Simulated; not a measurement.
## Ru (P6_3/mmc, 2 atoms in the cell): phonons up a ladder of methods

Aim: how much do the phonons of Ru (P6_3/mmc, 2 atoms in the cell) hang on the functional and the potentials, and what does each cost?

Calculated with an electronic-structure code; DFT PBEsol, scalar-relativistic, plane waves, PAW, in the first sound run; inputs show where later runs differ.

This is a report of a sequence of runs, with most program output left out.

### 1. The structure

It takes space group P6_3/mmc (No. 194, hexagonal). The conventional cell has a = 2.706 Å, b = 2.706 Å, c = 4.282 Å, α = 90.00°, β = 90.00°, γ = 120.00°. Nearest to Ru lie 12 Ru at 2.65 to 2.71 Å.

### 2. Relaxation

The cell and atoms are relaxed, since residual forces and stress would shift the frequencies.

File input.yaml:

```yaml
crystal:
  lattice:
    - [2.7058, 0.0, 0.0]
    - [-1.3529, 2.3432915376, 0.0]
    - [0.0, 0.0, 4.2819]
  atoms:
    - { symbol: Ru, position: [0.3333333333, 0.6666666667, 0.25] }
    - { symbol: Ru, position: [0.6666666667, 0.3333333333, 0.75] }
kpoints:
  mp_grid: { grid: [18, 18, 10] }
hamiltonian:
  xc: pbesol
scf:
  occupations: { method: gaussian, width: 0.1 }
output:
  forces: true
  stress: true
  eigenvalues: true
relax:
  adjacent_minimum: "off"
  f_tol: 0.005
  max_steps: 80
  cell: { stress_tol: 0.05 }
```

Command:

```bash
$ dft run input.yaml --threads 4 --pin off --max-ram 16384MiB --backend cpu --events-out ev --progress --plain --runs-dir out
```

Run time: 8.5 s. Hardware: 4 threads of Arm Neoverse V1, shared host; peak memory 0.41 GiB.

Step by step:

| step | energy less that of the first step (eV) | largest force component (eV/Å) | pressure (GPa) | volume (Å³) |
| --- | --- | --- | --- | --- |
| 1 | 0.0000 | 0.0000 | -6.34 | 27.15 |
| 2 | 0.0029 | 0.0000 | 7.82 | 26.07 |
| 3 | -0.0105 | 0.0000 | -0.27 | 26.66 |
| 4 | -0.0105 | 0.0000 | 0.00 | 26.64 |
| 5* | -0.0104 | 0.0000 | 0.01 | 26.64 |

Relaxation steps marked * repeat the geometry before them on a plane-wave basis chosen anew for their cell, so energy and pressure can jump there. Relaxation step 2 was tried and not accepted.

Forces are held to the 24 operations that the run works with; a distortion that breaks them can't arise in this run.

| conventional cell, symmetrised | before | after | change |
| --- | --- | --- | --- |
| a (Å) | 2.706 | 2.690 | -0.6 % |
| b (Å) | 2.706 | 2.690 | -0.6 % |
| c (Å) | 4.282 | 4.252 | -0.7 % |
| volume (Å³/atom) | 13.57 | 13.32 | -1.9 % |

Final coordinates:

```cif
data_structure
_symmetry_space_group_name_H-M 'P 1'
_symmetry_Int_Tables_number 1
_cell_length_a 2.6895
_cell_length_b 2.6895
_cell_length_c 4.2519
_cell_angle_alpha 90.000
_cell_angle_beta 90.000
_cell_angle_gamma 120.000
_cell_volume 26.64
loop_
_atom_site_label
_atom_site_type_symbol
_atom_site_fract_x
_atom_site_fract_y
_atom_site_fract_z
_atom_site_occupancy
Ru1 Ru 0.33333 0.66667 0.25000 1
Ru2 Ru 0.66667 0.33333 0.75000 1
```

Numbers from this step:

* pressure: 0.008089 GPa
* volume per atom: 13.32 Å³
* gap on the k-mesh: 0 eV

In this step the volume went from 13.57 to 13.32 Å³/atom.

### 3. Relaxing to small forces for the phonons

Phonons need a cell at rest on their own settings, so the relaxation is repeated with tight tolerances on forces and stress, using the mesh and the filling of the phonon run that follows.

File input.yaml:

```yaml
crystal:
  lattice:
    - [2.6895240089, 0.0, 0.0]
    - [-1.3447620045, 2.3291961158, 0.0]
    - [0.0, 0.0, 4.2519209242]
  atoms:
    - { symbol: Ru, position: [0.3333333333, 0.6666666667, 0.25] }
    - { symbol: Ru, position: [0.6666666667, 0.3333333333, 0.75] }
kpoints:
  mp_grid: { grid: [18, 18, 12] }
hamiltonian:
  xc: pbesol
scf:
  occupations: { method: methfessel_paxton, width: 0.2 }
output:
  forces: true
  stress: true
  eigenvalues: true
  write_density: true
  write_potential: true
  elf: true
  volumetric_format: npy
relax:
  adjacent_minimum: "off"
  f_tol: 0.001
  max_steps: 60
  cell: { stress_tol: 0.01 }
```

Elapsed: 7 s, on 4 threads; peak memory 0.42 GiB.

Little changed from the start: no atom moved by 0.005 Å and no cell edge by 0.1 %.

Numbers from this step:

* pressure: 0.002042 GPa

Electrostatic potential energy in the ac plane at fractional y = 0.333, with atoms of Ru within 0.2 Å of it. With pseudopotentials it is smooth inside the atoms' cores, unlike the true potential.

Ten even steps from '_' (-81 eV) to '@' (24 eV):
```
@@@@@@@@@@@@@@%%%%####%%@@@@
@@@@@@@@@@@@%%##++++++**##%%
@@@@@@@@@@%%**==::::::--++##
%%@@@@@@@@##++::______..--**
%%@@@@@@@@##==..________::++
%%@@@@@@@@##==..________::++
%%@@@@@@@@##++::______..--**
@@@@@@@@@@%%**==::::::--++##
@@@@@@@@@@@@%%##++++++**##%%
@@@@@@@@@@@@@@%%%%####%%@@@@
@@@@@@@@@@@@@@@@@@@@@@@@@@@@
@@@@@@@@@@@@@@@@@@@@@@@@@@@@
@@@@@@@@@@@@@@@@@@@@@@@@@@@@
@@%%%%%%%%@@@@@@@@@@@@@@@@@@
%%########%%@@@@@@@@@@@@@@@@
%%##****##%%@@@@@@@@@@@@@@@@
%%##****##%%@@@@@@@@@@@@@@@@
%%########%%@@@@@@@@@@@@@@@@
@@%%%%%%%%@@@@@@@@@@@@@@@@@@
@@@@@@@@@@@@@@@@@@@@@@@@@@@@
@@@@@@@@@@@@@@@@@@@@@@@@@@@@
@@@@@@@@@@@@@@@@@@@@@@@@@@@@
```
Columns run along a (2.7 Å; values clipped at the 3rd and 97th percentile), rows up along c (4.2 Å). Atoms in or near the plane, at fractional coordinates: Ru at (0.67, 0.75).

ELF in the ac plane at fractional y = 0.333, with atoms of Ru within 0.2 Å of it. It is the smooth field of the valence electrons, not physical close to the nuclei.

Ten even steps from '_' (0.21) to '@' (0.67):
```
............__..::----::..__
__..::..____::++##%%%%**==..
____....__..++%%@@@@@@@@##==
::__....__--##@@@@**##@@@@**
--__......==%%@@**..::##@@##
--__......==%%@@**..::##@@##
::__....__--##@@@@**##@@@@**
____....__..++%%@@@@@@@@##==
__..::..____::++##%%%%**==..
............__..::----::..__
..............__________....
..________..::::........::::
____________..::::::::::::..
__..::::....__..::::::::..__
::--====--::____..::::..____
--++**++==::..__........__..
--++**++==::..__........__..
::--====--::____..::::..____
__..::::....__..::::::::..__
____________..::::::::::::..
..________..::::........::::
..............__________....
```
Columns run along a (2.7 Å), rows up along c (4.2 Å). Atoms in or near the plane, at fractional coordinates: Ru at (0.67, 0.75).

Valence density in the ac plane at fractional y = 0.333, with atoms of Ru within 0.2 Å of it. It is the smooth field of the valence electrons, not physical close to the nuclei.

Ten even steps from '_' (0.3 e/Å³) to '@' (10.0 e/Å³):
```
____________________________
______________..::--::::..__
____________..--++****==::..
____________::++%%@@%%##==::
__________..--**@@@@@@%%++::
__________..--**@@@@@@%%++::
____________::++%%@@%%##==::
____________..--++****==::..
______________..::--::::..__
____________________________
____________________________
____________________________
____________________________
____________________________
__........__________________
__........__________________
__........__________________
__........__________________
____________________________
____________________________
____________________________
____________________________
```
Columns run along a (2.7 Å), rows up along c (4.2 Å). Atoms in or near the plane, at fractional coordinates: Ru at (0.67, 0.75).

The forces vanish by symmetry and the pressure is 0.002 GPa, within the tolerances set. The cell now holds 13.32 Å³/atom.

### 4. Phonons at this level, cutoff 420 eV, level PBEsol, PAW

Phonons at the base level, against which the other rungs are read.

input.yaml, the sections that differ from step 3:

```yaml
crystal:
  lattice:
    - [2.690424026, 0.0, 0.0]
    - [-1.345212013, 2.3299755534, 0.0]
    - [0.0, 0.0, 4.2489440087]
  atoms:
    - { symbol: Ru, position: [0.3333333333, 0.6666666667, 0.25] }
    - { symbol: Ru, position: [0.6666666667, 0.3333333333, 0.75] }
output:
  eigenvalues: true
phonons:
  method: dfpt
# kpoints, hamiltonian, scf: as in step 3
# relax: removed
```

Elapsed: 26 s, on 4 threads; peak memory 1.2 GiB; 98 s of CPU time.

This step gave:

- sum-rule residual before enforcement: 2.43e-4 eV/Å²
- point group: 6/mmm
- highest optical mode at the zone centre (no LO-TO term): 270.6 cm⁻¹
- lowest optical zone-centre mode: 207.4 cm⁻¹

Patterns of degenerate modes are one choice out of their space. Modes at Γ:

| mode | frequency (cm⁻¹) | symmetry |
| --- | --- | --- |
| 1 | 0.0 | acoustic |
| 2 | 0.0 | acoustic |
| 3 | 0.0 | acoustic |
| 4 | 207.4 | E2g |
| 5 | 207.4 | E2g |
| 6 | 270.6 | B1g |

Displacements in mode 5 (207.4 cm⁻¹), the largest set to 1:
```
Ru1  1.00  0.00  0.00
Ru2 -1.00  0.00  0.00
```

Displacements in mode 6 (270.6 cm⁻¹), the largest set to 1:
```
Ru1  0.00  0.00 -1.00
Ru2  0.00  0.00  1.00
```

Acoustic zeros apart, the lowest mode solved is real, 207 cm⁻¹.

### 5. Relaxation at the next level, cutoff 420 eV, level LDA, PAW

LDA is the simplest rung. It overbinds, so a smaller cell is to be expected. The cell is relaxed at this level first, starting from the base cell; the level goes from PBEsol, PAW to LDA, PAW.

This step: DFT LDA, scalar-relativistic, plane waves, PAW.

Edit input.yaml of step 4 so:

```diff
@@ -11,3 +11,3 @@
 hamiltonian:
-  xc: pbesol
+  xc: lda
 scf:
@@ -15,4 +15,9 @@
 output:
+  forces: true
+  stress: true
   eigenvalues: true
-phonons:
-  method: dfpt
+relax:
+  adjacent_minimum: "off"
+  f_tol: 0.001
+  max_steps: 60
+  cell: { stress_tol: 0.01 }
```

Wall time 8.6 s (4 threads); peak memory 0.41 GiB; 32 s of CPU time.

The steps of the relaxation:

| step | energy less that of the first step (eV) | largest force component (eV/Å) | pressure (GPa) | volume (Å³) |
| --- | --- | --- | --- | --- |
| 1 | 0.0000 | 0.0000 | -6.23 | 26.64 |
| 2 | 0.0017 | 0.0000 | 7.29 | 25.68 |
| 3 | -0.0093 | 0.0000 | -0.23 | 26.18 |
| 4 | -0.0093 | 0.0000 | 0.01 | 26.17 |
| 5* | -0.0092 | 0.0000 | 0.00 | 26.17 |

Relaxation steps marked * repeat the geometry before them on a plane-wave basis chosen anew for their cell, so energy and pressure can jump there. Relaxation step 2 was tried and not accepted.

The run keeps the 24 symmetry operations that it works with, so distortions that break them were not tested.

| conventional cell, symmetrised | before | after | change |
| --- | --- | --- | --- |
| a (Å) | 2.690 | 2.675 | -0.6 % |
| b (Å) | 2.690 | 2.675 | -0.6 % |
| c (Å) | 4.249 | 4.224 | -0.6 % |
| volume (Å³/atom) | 13.32 | 13.08 | -1.8 % |

Final coordinates:

```
Ru
1.0
     2.67471    0.00000    0.00000
    -1.33736    2.31637    0.00000
     0.00000    0.00000    4.22360
Ru
2
Cartesian
  0.0000 1.5442 1.0559
  1.3374 0.7721 3.1677
```

Numbers from this step:

```yaml
pressure: 0.004327 GPa
volume_per_atom: 13.08 Å³
```

The volume is 13.08 Å³/atom, -1.8 % against the base level.

The cell shrank by 1.8 % in volume.

### 6. Phonons at this level, cutoff 420 eV, level LDA, PAW

Phonons at this level's own cell.

input.yaml, the sections that differ from step 5:

```yaml
crystal:
  lattice:
    - [2.6747133719, 0.0, 0.0]
    - [-1.3373566859, 2.3163697279, 0.0]
    - [0.0, 0.0, 4.2236032171]
  atoms:
    - { symbol: Ru, position: [0.3333333333, 0.6666666667, 0.25] }
    - { symbol: Ru, position: [0.6666666667, 0.3333333333, 0.75] }
output:
  eigenvalues: true
phonons:
  method: dfpt
# kpoints, hamiltonian, scf: as in step 5
# relax: removed
```

Wall time 26 s (4 threads); peak memory 1.2 GiB.

The highest optical mode at the zone centre (no LO-TO term) is 277.5 cm⁻¹, +6.9 cm⁻¹ against the base run, at a volume -1.8 % from the base. Acoustic zeros apart, the lowest mode solved is real, 212 cm⁻¹.

### 7. Relaxation at the next level, cutoff 420 eV, level PBE, PAW

PBE is the common GGA; it tends to give cells a little large. The cell is relaxed at this level first, starting from the base cell; the level goes from PBEsol, PAW to PBE, PAW.

This step: DFT PBE, scalar-relativistic, plane waves, PAW.

File input.yaml:

```yaml
crystal:
  lattice:
    - [2.690424026, 0.0, 0.0]
    - [-1.345212013, 2.3299755534, 0.0]
    - [0.0, 0.0, 4.2489440087]
  atoms:
    - { symbol: Ru, position: [0.3333333333, 0.6666666667, 0.25] }
    - { symbol: Ru, position: [0.6666666667, 0.3333333333, 0.75] }
kpoints:
  mp_grid: { grid: [18, 18, 12] }
hamiltonian:
  xc: pbe
scf:
  occupations: { method: methfessel_paxton, width: 0.2 }
output:
  forces: true
  stress: true
  eigenvalues: true
relax:
  adjacent_minimum: "off"
  f_tol: 0.001
  max_steps: 60
  cell: { stress_tol: 0.01 }
```

Elapsed: 13 s, on 4 threads; peak memory 0.42 GiB; 50 s of CPU time.

Step by step:

| step | energy less that of the first step (eV) | largest force component (eV/Å) | pressure (GPa) | volume (Å³) |
| --- | --- | --- | --- | --- |
| 1 | 0.0000 | 0.0000 | 11.15 | 26.64 |
| 2 | -0.0031 | 0.0000 | -9.12 | 28.42 |
| 3 | -0.0296 | 0.0000 | -0.62 | 27.58 |
| 4 | -0.0297 | 0.0000 | 0.04 | 27.53 |
| 5 | -0.0297 | 0.0000 | 0.00 | 27.53 |
| 6* | -0.0301 | 0.0000 | -0.02 | 27.53 |
| 7 | -0.0301 | 0.0000 | 0.00 | 27.53 |
| 8* | -0.0301 | 0.0000 | 0.00 | 27.53 |

Relaxation steps marked * repeat the geometry before them on a plane-wave basis chosen anew for their cell, so energy and pressure can jump there.

Forces are held to the 24 operations that the run works with; a distortion that breaks them can't arise in this run.

| conventional cell, symmetrised | before | after | change |
| --- | --- | --- | --- |
| a (Å) | 2.690 | 2.721 | +1.1 % |
| b (Å) | 2.690 | 2.721 | +1.1 % |
| c (Å) | 4.249 | 4.294 | +1.1 % |
| volume (Å³/atom) | 13.32 | 13.76 | +3.4 % |

The relaxed structure:

```
Ru
1.0
     2.72074    0.00000    0.00000
    -1.36037    2.35623    0.00000
     0.00000    0.00000    4.29399
Ru
2
Direct
  0.33333 0.66667 0.25000
  0.66667 0.33333 0.75000
```

The volume is 13.76 Å³/atom, +3.4 % against the base level.

### 8. Phonons at this level, cutoff 420 eV, level PBE, PAW

input.yaml, the sections that differ from step 7:

```yaml
crystal:
  lattice:
    - [2.7207439562, 0.0, 0.0]
    - [-1.3603719781, 2.3562333832, 0.0]
    - [0.0, 0.0, 4.2939908152]
  atoms:
    - { symbol: Ru, position: [0.3333333333, 0.6666666667, 0.25] }
    - { symbol: Ru, position: [0.6666666667, 0.3333333333, 0.75] }
output:
  eigenvalues: true
phonons:
  method: dfpt
# kpoints, hamiltonian, scf: as in step 7
# relax: removed
```

Elapsed: 27 s, on 4 threads; peak memory 1.3 GiB.

The highest optical mode at the zone centre (no LO-TO term) is 256.2 cm⁻¹, -14.5 cm⁻¹ against the base run, at a volume +3.4 % from the base. Acoustic zeros apart, the lowest mode solved is real, 198 cm⁻¹.

### 9. Relaxation at the next level, cutoff 420 eV, level PBE+D3(BJ), PAW

PBE is the common GGA; it tends to give cells a little large. A dispersion correction is added, which pulls weakly bound parts together and so changes the cell and the soft modes. The cell is relaxed at this level first, starting from the base cell; the level goes from PBEsol, PAW to PBE+D3(BJ), PAW. More than one thing changes, so a shift can't be laid on one alone.

This step: DFT PBE+D3(BJ), scalar-relativistic, plane waves, PAW.

File input.yaml:

```yaml
crystal:
  lattice:
    - [2.690424026, 0.0, 0.0]
    - [-1.345212013, 2.3299755534, 0.0]
    - [0.0, 0.0, 4.2489440087]
  atoms:
    - { symbol: Ru, position: [0.3333333333, 0.6666666667, 0.25] }
    - { symbol: Ru, position: [0.6666666667, 0.3333333333, 0.75] }
kpoints:
  mp_grid: { grid: [18, 18, 12] }
hamiltonian:
  xc: pbe
  dispersion: d3bj
scf:
  occupations: { method: methfessel_paxton, width: 0.2 }
output:
  forces: true
  stress: true
  eigenvalues: true
relax:
  adjacent_minimum: "off"
  f_tol: 0.001
  max_steps: 60
  cell: { stress_tol: 0.01 }
```

Wall time 8.1 s (4 threads); peak memory 0.42 GiB.

Step by step:

| step | energy less that of the first step (eV) | largest force component (eV/Å) | pressure (GPa) | volume (Å³) |
| --- | --- | --- | --- | --- |
| 1 | 0.0000 | 0.0000 | 3.17 | 26.64 |
| 2 | 0.0001 | 0.0000 | -2.99 | 27.13 |
| 3 | -0.0023 | 0.0000 | -0.05 | 26.89 |
| 4 | -0.0023 | 0.0000 | 0.00 | 26.88 |
| 5* | -0.0024 | 0.0000 | -0.01 | 26.88 |

Relaxation steps marked * repeat the geometry before them on a plane-wave basis chosen anew for their cell, so energy and pressure can jump there.

The run keeps the 24 symmetry operations that it works with, so distortions that break them were not tested.

| conventional cell, symmetrised | before | after | change |
| --- | --- | --- | --- |
| a (Å) | 2.690 | 2.698 | +0.3 % |
| b (Å) | 2.690 | 2.698 | +0.3 % |
| c (Å) | 4.249 | 4.263 | +0.3 % |
| volume (Å³/atom) | 13.32 | 13.44 | +0.9 % |

Final coordinates:

```xyz
2
Lattice="2.6985 0.0000 0.0000 -1.3492 2.3369 0.0000 0.0000 0.0000 4.2631" Properties=species:S:1:pos:R:3 pbc="T T T"
Ru    0.0000    1.5580    1.0658
Ru    1.3492    0.7790    3.1973
```

The volume is 13.44 Å³/atom, +0.9 % against the base level.

The cell grew by 0.9 % in volume.

(Continued in part 2 of 2.)

[Logs are printed without paths, hosts, clocks, repeated set-up lines and the standing remarks that a program may print on its own settings, such as how far it seeks lower states.]

[Hosts, paths, dates, database ids (printed as entryN), source tags and the programs' standing remarks are cut or masked in the printed files.]
